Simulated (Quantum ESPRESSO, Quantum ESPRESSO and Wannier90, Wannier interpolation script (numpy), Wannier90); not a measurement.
# ZrN: Hall response under strain

How sensitive is the Hall response of ZrN to the lattice?

Program: Quantum ESPRESSO and Wannier90. Level of theory: PBE, plane waves, spinors with spin–orbit coupling; Wannier interpolation. Results are calculated unless marked as measured.

Report form: the programs' logs are mostly left out.

The database entry behind the starting cell differs from later determinations by our own check (an axis about 0.5 % long against later determinations), so it need not match the best structure at ambient conditions.

## Step 1: The structure

Symmetry: Fm-3m, No. 225, cubic system. The conventional cell has a = 4.600 Å, b = 4.600 Å, c = 4.600 Å, α = 90.00°, β = 90.00°, γ = 90.00°. Nearest to Zr lie 6 N at 2.30 Å. Nearest to N lie 6 Zr at 2.30 Å. Farther neighbours and most contacts between anions are not listed.

The cell is taken from the Crystallography Open Database. 

## Step 2: SCF on spinors, Quantum ESPRESSO

Without spin–orbit coupling the spin Hall conductivity of a non-magnetic crystal vanishes, so the run uses two-component states. It also sets the energy scale for the windows of the Wannier step.

File scf.in:

```
&control
  calculation = 'scf', prefix = 'w', outdir = './tmp', pseudo_dir = './pseudo'
/
&system
  ibrav = 0, nat = 2, ntyp = 2
  ecutwfc = 71
  occupations = 'smearing', smearing = 'fd', degauss = 0.003675
  nbnd = 31
  noncolin = .true., lspinorb = .true.
/
&electrons
  conv_thr = 1e-09, mixing_beta = 0.4, mixing_mode = 'plain', electron_maxstep = 100
/
CELL_PARAMETERS angstrom
 0.00000000 2.30000000 2.30000000
 2.30000000 0.00000000 2.30000000
 2.30000000 2.30000000 0.00000000
ATOMIC_SPECIES
 Zr 1.0 Zr.upf
 N 1.0 N.upf
ATOMIC_POSITIONS crystal
 Zr 0.50000000 0.50000000 0.50000000
 N 0.00000000 0.00000000 0.00000000
K_POINTS automatic
 8 8 8 0 0 0
```

Launch:

```
$ OMP_NUM_THREADS=1 mpirun -n 4 pw.x -nk 4 -in scf.in > scf.out
```

Elapsed: 32 s, on 4 MPI ranks of Arm Neoverse N1, shared host.

This step gave:

```yaml
fermi_energy: 17.62 eV
```

The run, held to time reversal, converged; its Fermi energy lies at 17.62 eV on this program's zero.

## Step 3: Non-self-consistent run

This interface needs every point of a uniform mesh, without symmetry, and many empty states for the outer window.

File nscf.in:

```
&control
  calculation = 'nscf', prefix = 'w', outdir = './tmp', pseudo_dir = './pseudo', verbosity = 'low'
/
&system
  ibrav = 0, nat = 2, ntyp = 2
  ecutwfc = 71
  occupations = 'smearing', smearing = 'fd', degauss = 0.003675
  nbnd = 40
  noncolin = .true., lspinorb = .true.
  nosym = .true., noinv = .true.
/
&electrons
  conv_thr = 1e-09, mixing_beta = 0.4, mixing_mode = 'plain', electron_maxstep = 100, diago_full_acc = .true.
/
CELL_PARAMETERS angstrom
 0.00000000 2.30000000 2.30000000
 2.30000000 0.00000000 2.30000000
 2.30000000 2.30000000 0.00000000
ATOMIC_SPECIES
 Zr 1.0 Zr.upf
 N 1.0 N.upf
ATOMIC_POSITIONS crystal
 Zr 0.50000000 0.50000000 0.50000000
 N 0.00000000 0.00000000 0.00000000
K_POINTS crystal
125
 0.0000000000 0.0000000000 0.0000000000 0.00800000
 0.0000000000 0.0000000000 0.2000000000 0.00800000
 0.0000000000 0.0000000000 0.4000000000 0.00800000
 ... (the rest of the uniform mesh)
```

Launch:

```
$ OMP_NUM_THREADS=1 mpirun -n 4 pw.x -nk 4 -in nscf.in > nscf.out
```

The job ended after 1.8 min (4 MPI ranks).

## Step 4: The interface to Wannier90

Overlaps between neighbouring points give spreads and the position operator; the spin matrices serve the spin current.

File pw2wan.in:

```
&inputpp
  outdir = './tmp', prefix = 'w', seedname = 'w'
  write_mmn = .true., write_amn = .true., write_spn = .true., spn_formatted = .true.
/
```

Launch:

```
$ OMP_NUM_THREADS=1 mpirun -n 4 pw2wannier90.x -in pw2wan.in > pw2wannier90.out
```

Run time: 28 s. Hardware: 4 MPI ranks; 1.9 min of CPU time.

## Step 5: Wannier90

The subspace is chosen for smoothness across the zone with the frozen states kept; with no localisation steps the functions are the projections of the trial orbitals on that subspace.

File w.win:

```
num_wann = 20
num_bands = 32
exclude_bands = 1-8
dis_win_max = 40.02
dis_froz_max = 20.62
dis_num_iter = 40
dis_conv_tol = 1e-7
dis_mix_ratio = 0.8
num_iter = 0
conv_tol = 1e-6
conv_window = 4
num_print_cycles = 50
guiding_centres = true
spinors = true
spn_formatted = true
write_u_matrices = true
begin projections
f=0.500000,0.500000,0.500000:s;d
f=0.000000,0.000000,0.000000:s;p
end projections
begin unit_cell_cart
ang
 0.00000000 2.30000000 2.30000000
 2.30000000 0.00000000 2.30000000
 2.30000000 2.30000000 0.00000000
end unit_cell_cart
begin atoms_frac
Zr 0.50000000 0.50000000 0.50000000
N 0.00000000 0.00000000 0.00000000
end atoms_frac
mp_grid = 5 5 5
begin kpoints
 0.0000000000 0.0000000000 0.0000000000
 0.0000000000 0.0000000000 0.2000000000
 0.0000000000 0.0000000000 0.4000000000
 ... (the rest of the uniform mesh)
end kpoints
```

Launch:

```
$ OMP_NUM_THREADS=1 mpirun -n 4 wannier90.x w > wannier90.out
```

This step gave:

* gauge-invariant spread: 22.52 Å²
* diagonal spread: 6.48e-5 Å²
* off-diagonal spread: 3.807 Å²
* total spread: 26.32 Å²

Interpolated by postw90 (geninterp) along a path through the zone, the model misses the run's bands near the Fermi energy by 33 meV r.m.s. (96 meV at most).

## Step 6: Berry-phase sums

Now the model is summed over the zone. Several meshes show the convergence; the finer ones use the symmetry of the state to skip equivalent points.

A script takes Wannier90's subspace and gauge as they are, with no iterations of its own, and reads the exact spin matrices. Pairs of states closer than 0.02 eV are damped in the spin and orbital sums (the key broadening serves the optics alone). Meshes are rounded to multiples of the Wannier mesh, and the results are averaged over the point group, which imposes its zeros and equalities. 

File berry.in:

```
seed = w
model = wannier90
reduce_mesh = true
fermi_energy = 17.62029
temperature = 300
threads = 4
electrons = 9
meshes = 35 35 35  80 80 80  120 120 120
outer_window = 1.19 40.02
frozen_window = 1.19 20.62
broadening = 0.05
```

Launch:

```
$ python berry.py berry.in
```

Wall time 47 s (4 threads); peak memory 0.24 GiB.

The model follows the run's bands within 1.5 eV of the Fermi energy to 33 meV r.m.s. and 96 meV at worst, inside the 50 and 400 meV that were set as limits.

On the meshes from coarse to fine the spin Hall component z:xy at 300 K reads -73, -108 and -90 (hbar/e) S/cm. The last step changes it by about 20 %, so the sum is not converged.

T = 300 K, mesh [120, 120, 120]. Table of spin Hall conductivity, z:xy = x:yz = y:zx by shift of the Fermi energy, zero at the neutral filling:

```
shift of the Fermi energy (eV)  spin Hall conductivity, z:xy = x:yz = y:zx ((hbar/e) S/cm)
                         -1.50                                                       -12.1
                         -1.35                                                       -11.6
                         -1.20                                                       -11.3
                         -1.05                                                       -11.2
                         -0.95                                                       -11.2
                         -0.80                                                       -11.3
                         -0.65                                                       -11.7
                         -0.50                                                       -11.2
                         -0.35                                                        13.1
                         -0.20                                                        -7.6
                         -0.05                                                       -72.1
                          0.00                                                       -89.7
                          0.05                                                        -102
                          0.20                                                        -109
                          0.35                                                        -102
                          0.50                                                         -94
                          0.65                                                         -85
                          0.80                                                       -68.5
                          0.95                                                       -51.9
                          1.05                                                         -61
                          1.20                                                       -81.3
                          1.35                                                       -86.5
                          1.50                                                       -93.1
```

## Step 7: The state with spin–orbit coupling, Quantum ESPRESSO

The cell is changed (axial strain -0.040, counted from the unstrained cell), and the chain is run anew.

The cell differs from the one that the last finished run ended in (a 3.253 → 3.223 Å, b 3.253 → 3.223 Å, c 3.253 → 3.320 Å, α 60.0 → 59.0°, β 60.0 → 59.0°, γ 60.0 → 62.0°).

Edit scf.in of step 2 so:

```diff
@@ -14,5 +14,5 @@
 CELL_PARAMETERS angstrom
- 0.00000000 2.30000000 2.30000000
- 2.30000000 0.00000000 2.30000000
- 2.30000000 2.30000000 0.00000000
+ 0.00000000 2.34742767 2.20800000
+ 2.34742767 0.00000000 2.20800000
+ 2.34742767 2.34742767 0.00000000
 ATOMIC_SPECIES
```

Launch:

```
$ OMP_NUM_THREADS=1 mpirun -n 4 pw.x -nk 4 -in scf.in > scf.out
```

Elapsed: 56 s, on 4 MPI ranks.

Read from the output:

```yaml
fermi_energy: 17.63 eV
```

The run, held to time reversal, converged; its Fermi energy lies at 17.63 eV on this program's zero.

## Step 8: Wannier90

Wannier90 is run for this member, with no localisation steps.

Edit w.win of step 5 so:

```diff
@@ -3,4 +3,4 @@
 exclude_bands = 1-8
-dis_win_max = 40.02
-dis_froz_max = 20.62
+dis_win_max = 39.56
+dis_froz_max = 20.63
 dis_num_iter = 40
@@ -22,5 +22,5 @@
 ang
- 0.00000000 2.30000000 2.30000000
- 2.30000000 0.00000000 2.30000000
- 2.30000000 2.30000000 0.00000000
+ 0.00000000 2.34742767 2.20800000
+ 2.34742767 0.00000000 2.20800000
+ 2.34742767 2.34742767 0.00000000
 end unit_cell_cart
```

Launch:

```
$ OMP_NUM_THREADS=1 mpirun -n 4 wannier90.x w > wannier90.out
```

Read from the output:

- gauge-invariant spread: 22.46 Å²
- diagonal spread: 3.88e-5 Å²
- off-diagonal spread: 3.817 Å²
- total spread: 26.28 Å²

Interpolated by postw90 (geninterp) along a path through the zone, the model misses the run's bands near the Fermi energy by 37 meV r.m.s. (97 meV at most).

## Step 9: Interpolation on dense meshes

The same sums are made on Wannier90's model.

File berry.in:

```
seed = w
model = wannier90
reduce_mesh = true
fermi_energy = 17.62850
temperature = 300
threads = 4
electrons = 9
meshes = 30 30 30  65 65 65  95 95 95
outer_window = 1.18 39.56
frozen_window = 1.18 20.63
broadening = 0.05
```

Launch:

```
$ python berry.py berry.in
```

Wall time 62 s (4 threads); peak memory 0.23 GiB; 3.9 min of CPU time.

The model follows the run's bands within 1.5 eV of the Fermi energy to 37 meV r.m.s. and 97 meV at worst, inside the 50 and 400 meV that were set as limits.

On the meshes from coarse to fine the spin Hall component z:xy at 300 K reads -65, -88 and -77 (hbar/e) S/cm. The last step changes it by about 14 %, so the sum is not converged.

## Step 10: The other members

The remaining members follow the same steps, on meshes that follow the cell. Their meshes and the values on the three meshes of the zone sum are listed; a run whose values don't stand shows the reason.

```
                run  SCF mesh  Wannier mesh  finest sum  spin Hall value on the three meshes
axial strain -0.030     8×8×8         5×5×5    95×95×95                        -53, -63, -65
axial strain -0.020     8×8×8         5×5×5    95×95×95                        -39, -47, -46
axial strain -0.010     8×8×8         5×5×5    95×95×95                        -33, -57, -43
axial strain +0.010     8×8×8         5×5×5    95×95×95          the model missed its limits
axial strain +0.020     8×8×8         5×5×5    95×95×95          the model missed its limits
axial strain +0.030     8×8×8         5×5×5    95×95×95          the model missed its limits
axial strain +0.040     8×8×8         5×5×5    95×95×95          the model missed its limits
```

## Step 11: The runs together

```
                run  spin Hall conductivity ((hbar/e) S/cm)  miss along the path near the Fermi energy, r.m.s. (eV)
         unstrained                                     -90                                                  0.0327
axial strain -0.040                                     -77                                                   0.037
axial strain -0.030                                     -65                                                  0.0382
axial strain -0.020                                     -46                                                  0.0395
axial strain -0.010                                     -43                                                  0.0393
```

The runs together, line z:xy. Table of spin Hall conductivity, z:xy by shift of the Fermi energy, zero at the neutral filling; values in (hbar/e) S/cm:

```
shift of the Fermi energy (eV)  unstrained  axial strain -0.040  axial strain -0.030  axial strain -0.020  axial strain -0.010
                         -1.50       -12.1                -10.5                -10.9                -11.2                -11.6
                         -1.40       -11.7                -10.3                -10.6                -10.9                -11.3
                         -1.25       -11.4                -10.1                -10.4                -10.7                  -11
                         -1.15       -11.2                  -10                -10.3                -10.6                -10.8
                         -1.00       -11.2                 -9.9                -10.2                -10.5                -10.8
                         -0.90       -11.2                 -9.8                -10.2                -10.5                -10.8
                         -0.80       -11.3                 -9.6                -10.1                -10.5                -10.8
                         -0.65       -11.7                   -1                 -7.6                 -9.7                -10.6
                         -0.55       -11.8                 38.6                 18.3                 -0.3                 -8.1
                         -0.40         1.9                 35.3                 39.6                 43.2                 37.5
                         -0.30        15.6                 21.8                 24.2                 24.8                 24.7
                         -0.20        -7.6                 -1.6                 -4.9                 -3.7                  5.6
                         -0.05       -72.1                -55.1                -49.5                  -33                -26.4
                          0.00       -89.7                -77.2                -64.7                -46.4                -42.8
                          0.05        -102                -99.2                -79.5                  -66                -60.6
                          0.20        -109                 -129                 -119                 -114                -97.1
                          0.30        -105                 -140                 -130                 -118                 -105
                          0.40        -100                 -142                 -127                 -116                 -113
                          0.55       -91.5                 -155                 -140                 -130                 -118
                          0.65         -85                 -134                 -134                 -134                 -123
                          0.80       -68.5                 -108                -98.4                 -105                 -114
                          0.90       -56.8                 -113                 -106                -91.5                -92.1
                          1.00       -52.8                 -121                 -107                 -110                -90.7
                          1.15       -76.8                 -117                 -116                 -105                 -114
                          1.25       -86.4                 -126                 -112                 -117                 -113
                          1.40       -87.4                 -137                 -126                 -124                 -122
                          1.50       -93.1                 -154                 -138                 -132                 -122
```

The three components z:xy, x:yz and y:zx, in (ħ/e) S/cm:

```
                run  z:xy  x:yz  y:zx
         unstrained   -90   -90   -90
axial strain -0.040   -77  -109   -99
axial strain -0.030   -65  -110  -102
axial strain -0.020   -46  -106   -98
axial strain -0.010   -43  -111  -105
```

## Step 12: Summary of results

```json
{"spin Hall conductivity z:xy, unstrained": "-90 (hbar/e) S/cm, in doubt", "spin Hall conductivity z:xy, axial strain -0.040": "-77 (hbar/e) S/cm", "spin Hall conductivity z:xy, axial strain -0.030": "-65 (hbar/e) S/cm", "spin Hall conductivity z:xy, axial strain -0.020": "-46 (hbar/e) S/cm", "spin Hall conductivity z:xy, axial strain -0.010": "-43 (hbar/e) S/cm, in doubt"}
```

What this shows: The component that moves most, z:xy, spans -90 to -43 (ħ/e) S/cm over the 5 runs whose values stand. Atoms moved with the cell and were not relaxed. In doubt for unstrained: the spin Hall value (not converged in the mesh). In doubt for axial strain -0.010: the spin Hall value (not converged in the mesh). Axial strain changes the main axis by the stated share at fixed volume. Only the intrinsic part is computed; wherever there are carriers, scattering adds side-jump and skew parts of either sign.

[Logs and program files are shortened in this print: banners, set-up blocks, solver, clock and traceback lines can be left out without a mark of their own.]

[Logs are printed without paths, hosts, clocks, repeated set-up lines and the standing remarks that a program may print on its own settings, such as how far it seeks lower states.]

[Hosts, paths, dates, database ids (printed as entryN), source tags and the programs' standing remarks are cut or masked in the printed files.]

[Where a cell is said to come from a database of computed structures, the database is the Materials Project.]

[Lattice constants of own cells that a recipe calls measured were typed without a cited source.]

[This study's Quantum ESPRESSO runs used version 7.5.]
